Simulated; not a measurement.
# LiTaF6 (R-3): Ta_Li, q = +3, part 2 of 2

Wanted: the geometry of Ta_Li at charge +3 in LiTaF6 (R-3), and the states that it brings. We take a cell of 64 host atoms with 1 Li taken out and 1 Ta put in.

Plane-wave PAW DFT, PBEsol; relaxation and single points of a defect supercell at fixed charge in a uniform background.

So far: Set-up; Relaxation, PBEsol.

### Step 3. Levels and charges at this geometry

Level of this step: plane-wave PAW DFT, PBEsol; single point of a charged defect supercell on the structure relaxed with PBEsol.

The relaxed structure is kept and the sampling changed to a 2×2×2 shifted mesh. This run also reports how far each state near the gap is spread, and the spin density at the nuclei.

The sampling is now a 2×2×2 shifted mesh.

File qp3_M1.point/input.yaml:

```yaml
crystal:
  checkpoint: "../qp3_M1.relax.run"
  host: checkpoint
total_charge: 3
basis:
  ecutwfc: 420
  xc_grid: 2
hamiltonian:
  xc: pbesol
kpoints:
  mp_grid: { grid: [2, 2, 2], shift: [0.5, 0.5, 0.5] }
magnetization:
  spin_polarized: true
  initial_magnetization: 1
  spin_locking: { lock_magnetization: hard }
scf:
  occupations: { method: fermi_dirac, width: 0.01 }
  max_iter: 60
output:
  forces: true
  eigenvalues: true
  charged_corrections:
    epsilon: 2.05
    static_epsilon: 6.02
    defect_position: [0.25, 0.75, 0.75]
  eigenstates: { localisation: true }
  populations: true
  efg: {}
checkpoint:
  read: "../qp3_M1.relax.run"
  write: "../qp3_M1.point.run"
  compress: false
  write_wavefunctions: false
  write_every: 100000
```

Started as:

```bash
dft run input.yaml --threads 4 --pin off --max-ram 7536MiB --backend cpu --events-out ev --progress --plain --runs-dir out
```

Numbers of over 12 decimals in the logs are rounded to 6 here.

The log of the run:

```text
[...]
crystal.checkpoint: the structure is that of <dir>, a `relax` run, at its step 17: its result, under pbesol at a charge of 3 e; 64 atoms read, 0 with a starting moment; crystal.structure_sha256 for this input is
Ta: output.efg is read without spin–orbit coupling, which moves field gradients at and beside such atoms by some per cent and up to a factor of two; PAW files take it under magnetization.noncollinear and magnetization.spin_orbit
[...]
Crystal: 64 atoms, lattice volume = 974.976 Å³
Basis set: ecut = 420 eV, 19063 PW (Γ), exchange–correlation on 150×150×150 points (8 copies of the dense FFT grid, shifted against one another)
Bands: 300, of which v1, the nominal top of the filled ones, is band 236 counted from 1 (235 counted from 0)
Symmetry: 1 space group operations
[...]
k-points: 4 of 8 (time reversal used)
[...]
Stability of the state it starts from, as read at its close in the collinear treatment: not read negative (Ritz values of 1 − χ₀K, real part plus size of imaginary part, from 0.72 to 0.89, by its mixing steps under no symmetry); [...]
Starting moments: Σ|m| = 1 μB on 64 of 64 sites; this step starts from the density that it was given
[...]
iter 1 solved again at ethr=3.00e-8 eV; its pass at ethr=3.10e-3 eV (dr2=1.41e-4 eV) is discarded
[...]
SCF iter   7: F=-128182.390168 eV  HF=-128182.390168 eV  |F-HF|=1.31e-10  |Δ(HF+E_count)|=   5.09e-9  Δρ=2.62e-7 (↑2.62e-7 ↓2.48e-7)  dr2=2.23e-9  dr2_m=9.97e-11  M=1.000 μB ∫|m|=1.079 μB  ethr=9.76e-12  ⟨swp⟩=3.2  Hψ=6287  notcnv=0
SCF 1 converged in 7 iterations: F = -128182.390168 eV  dr2 = 2.23e-9
[...]
SCF converged after 7 iterations
[...]
Magnetization: 1.0000 μB (236.0000 up, 235.0000 down)
Absolute magnetization: 1.0840 μB (∫|ρ↑−ρ↓|, with the PAW one-centre terms)
[...]
Per-site moments (μB) at R_I (Å): [(-5.673370036689897e-7, 0.833017), (0.00680413, 0.770258), (-6.941376451344453e-5, 0.776646), [... 61 left out ...]
Free energy (F): -128182.390168 eV
[...]
Internal energy: -128182.390165 eV  (E = F + TS)
E sigma→0 (E₀):  -128182.390166 eV
Entropy (-TS):   -0.000002 eV (-0.000 meV/atom)
Fermi energy:    4.171041 (↑ 4.171041, ↓ 2.284687) eV
[...]
--- Forces (eV/Å), atoms counted from 1 ---
  atom   1  Li     0.00003145     0.00023159     0.00110048
  atom   2  Ta     0.00950589    -0.00131293    -0.00887254
  atom   3  F      0.00265652     0.00346235     0.00981003
  [... 2 atoms left out ...]
  atom   6  F     -0.00847706     0.00130205    -0.01417100
  [... 18 atoms left out ...]
  atom  25  Ta     0.01273913    -0.01049917    -0.00607574
  [... 1 atom left out ...]
  atom  27  F     -0.00631389     0.00681047    -0.00253078
  atom  28  F     -0.01181634    -0.00337255     0.01278411
  atom  29  F     -0.00390615     0.00828266     0.01162925
  atom  30  F      0.00112926     0.00077174    -0.00431029
  atom  31  F      0.00632878     0.00432074    -0.00596824
  atom  32  F      0.00411121    -0.00140575    -0.00586088
  [... 17 atoms left out ...]
  atom  50  Ta     0.00441660    -0.00915519    -0.00134396
  [... 14 atoms left out ...]
  max |Σ_I F_I| component: 9.95e-7 eV/Å
--- PAW observables at the nuclei: V_zz in 10²¹ V/m², potentials from the cell's mean, atoms counted from 1 ---
  [... 4 lines on atoms farther from the defect left out ...]
  atom   3  F  V_zz =    +5.159299   η = 0.4862   by run symmetry: allowed
            electrostatic potential = -733.592381 V   contact ρ = 3110.386624 e/Å³   contact ρ_s (e/Å³): all electrons -0.000018, valence -0.000154
  [... 4 lines on atoms farther from the defect left out ...]
  atom   6  F  V_zz =    +5.134395   η = 0.4898   by run symmetry: allowed
[...]
atom  25  Ta V_zz =   +16.820397   η = 0.0214   by run symmetry: allowed
[...]
atom  27  F  V_zz =   +11.406497   η = 0.3142   by run symmetry: allowed
[...]
atom  28  F  V_zz =   +11.397163   η = 0.3129   by run symmetry: allowed
[...]
atom  29  F  V_zz =    +9.068916   η = 0.0276   by run symmetry: allowed
[...]
atom  30  F  V_zz =   +11.408509   η = 0.3173   by run symmetry: allowed
[...]
atom  31  F  V_zz =   +11.398376   η = 0.3098   by run symmetry: allowed
[...]
atom  32  F  V_zz =    +9.114753   η = 0.0280   by run symmetry: allowed
[...]
atom  50  Ta V_zz =   +36.109354   η = 0.0679   by run symmetry: allowed
[...]
--- Charged-cell corrections in eV (Makov–Payne, q = +3.000 e, ε = 2.050 of the electrons, 6.020 with the ions) ---
[...]
E_corr1          = +9.207013  (monopole, q²α_M/2εL)
  F Makov-Payne    = n/a  (the rows are of the electrons' constant alone; dft place-levels tells what screens the charge)
[...]
--- Band table (eV; the first three rows and the last of 8) ---
[...]
[... further k-points left out ...]
--- Löwdin populations: 64 sites ---
  site symbol       q [e]    m [muB]
     0     Li      2.2322    -0.0000
     1     Ta     10.8889     0.0192
     2      F      7.3926    -0.0001
  [... 2 atoms left out ...]
     5      F      7.3928    -0.0001
  [... 18 atoms left out ...]
    24     Ta     11.0984     0.8233
  [... 1 atom left out ...]
    26      F      7.3950     0.0186
    27      F      7.3950     0.0191
    28      F      7.3692    -0.0090
    29      F      7.3947     0.0189
    30      F      7.3953     0.0189
    31      F      7.3698    -0.0089
  [... 17 atoms left out ...]
    49     Ta     10.8894     0.0199
  [... 14 atoms left out ...]
  spilling = 0.003755 (of n_electrons = 471.000000)
```

The job ended after 3 min (4 threads of Arm Neoverse V2, shared host; peak memory 5.5 GiB; 11 min of CPU time).

Under PBEsol at a 2×2×2 shifted mesh the largest force component on this structure is 0.02 eV/Å.

From eigenstates.tsv, first k-point; energies on the run's zero. The participation number counts the atoms that a state is spread over, of 64; bands count from 0.

```tsv
spin	band	energy (eV)	occupation	participation	largest share on	share
down	229	-0.148	1.00	8.4	F60	0.12
down	230	-0.125	1.00	11.1	F21	0.12
down	231	-0.124	1.00	11.1	F48	0.13
down	232	-0.101	1.00	9.3	F4	0.12
down	233	-0.060	1.00	11.3	F24	0.11
down	234	-0.059	1.00	11.3	F45	0.11
down	235	4.629	0.00	3.3	Ta25	0.53
down	236	4.634	0.00	3.4	Ta25	0.52
down	237	5.035	0.00	5.4	Ta25	0.40
down	238	5.400	0.00	5.1	Ta18	0.32
down	239	5.405	0.00	5.1	Ta18	0.31
up	230	-0.125	1.00	11.1	F21	0.12
up	231	-0.124	1.00	11.1	F48	0.13
up	232	-0.101	1.00	9.3	F4	0.12
up	233	-0.060	1.00	11.3	F24	0.11
up	234	-0.059	1.00	11.3	F45	0.11
up	235	4.049	1.00	2.6	Ta25	0.60
up	236	4.288	0.00	2.8	Ta25	0.58
up	237	4.295	0.00	2.8	Ta25	0.58
up	238	5.399	0.00	5.1	Ta18	0.32
up	239	5.404	0.00	5.2	Ta18	0.31
up	240	5.466	0.00	6.1	Ta42	0.30
```

Under PBEsol at the first k-point of a 2×2×2 shifted mesh, the highest filled state is spin up, spread over 3 of 64 atoms, and the lowest empty one, 0.24 eV above it, is spin up, spread over 3 of 64 atoms.

Löwdin populations of the atoms near the centre, and their excess over far atoms of the same element, which can also hold differences between inequivalent host sites (the log counts sites from 0):

```tsv
atom	distance from the centre (Å)	electrons	excess
Ta25	0.00	11.098	0.213
F32	1.93	7.370	-0.046
F29	1.93	7.369	-0.046
F28	2.00	7.395	-0.020
F27	2.00	7.395	-0.020
F31	2.01	7.395	-0.020
F30	2.01	7.395	-0.021
F6	4.06	7.393	-0.023
```

The largest moments in the atoms' spheres: Ta25 0.36, F28 0.02, F31 0.02, F30 0.02, F27 0.02, F29 -0.01 μB.

Contact couplings A = (2/3) μ0 ge μB gN μN ρs / (2S h), for each element's most abundant magnetic isotope:

```tsv
atom	isotope	distance from the centre (Å)	contact spin density (e/Å³)	A (MHz)
Ta25	181Ta	0.00	-4.74	-380.5
F27	19F	2.00	-0.0290	-18.1
F30	19F	2.01	-0.0287	-17.9
F31	19F	2.01	-0.0280	-17.4
F28	19F	2.00	-0.0279	-17.4
Ta50	181Ta	4.06	-0.121	-9.7
Ta10	181Ta	4.07	-0.120	-9.7
Ta58	181Ta	4.06	-0.109	-8.7
Ta2	181Ta	4.06	-0.108	-8.7
F29	19F	1.93	-0.0127	-7.9
```

### Step 4. Results

```
charge                                                                 : +3
total moment                                                           : 1.00 μB, locked in the input
energy gained in the first finished relaxation of this state as set up : 4.38 eV, from the randomly displaced start
largest displacement from the ideal sites                              : 0.36 Å
neighbours of Ta25                                                     : F 1.93, F 1.93, F 2.00, F 2.00, F 2.00, F 2.01 Å
move of Ta25 off its site                                              : 0.00 Å
highest filled state at the first k-point                              : spin up, spread over 3 of 64 atoms
lowest empty state at the first k-point                                : 0.24 eV above it, spin up, spread over 3 of 64 atoms
largest contact hyperfine coupling                                     : -381 MHz (181Ta, Ta25)
```

**Reading.** At charge +3 the cell relaxes by 4.38 eV from its start (a figure that depends in part on that start) in its first finished relaxation; after the last one (PBEsol) atoms stand up to 0.36 Å from the ideal sites; at the first k-point the highest filled state is spread over 3 of 64 atoms and the lowest empty one lies 0.24 eV above it. The energy fell by 4.378 eV from the randomly displaced start; against the sites as typed, F40 ends farthest off, by 0.36 Å, once the mean shift is taken out. Limits: PBEsol makes the gap too small and tends to spread out bound carriers; spin–orbit coupling, which can matter with heavy atoms, is left out.

[Logs are printed without paths, hosts, clocks, repeated set-up lines and the standing remarks that a program may print on its own settings, such as how far it seeks lower states.]

[Hosts, paths, dates, database ids (printed as entryN), source tags and the programs' standing remarks are cut or masked in the printed files.]

[A defect's name tells the site on which it was built; relaxed atoms can leave that site.]

[For some hosts the program warned that the k-mesh of the response run may be too coarse for force constants and the static dielectric constant; such warnings are not shown here.]
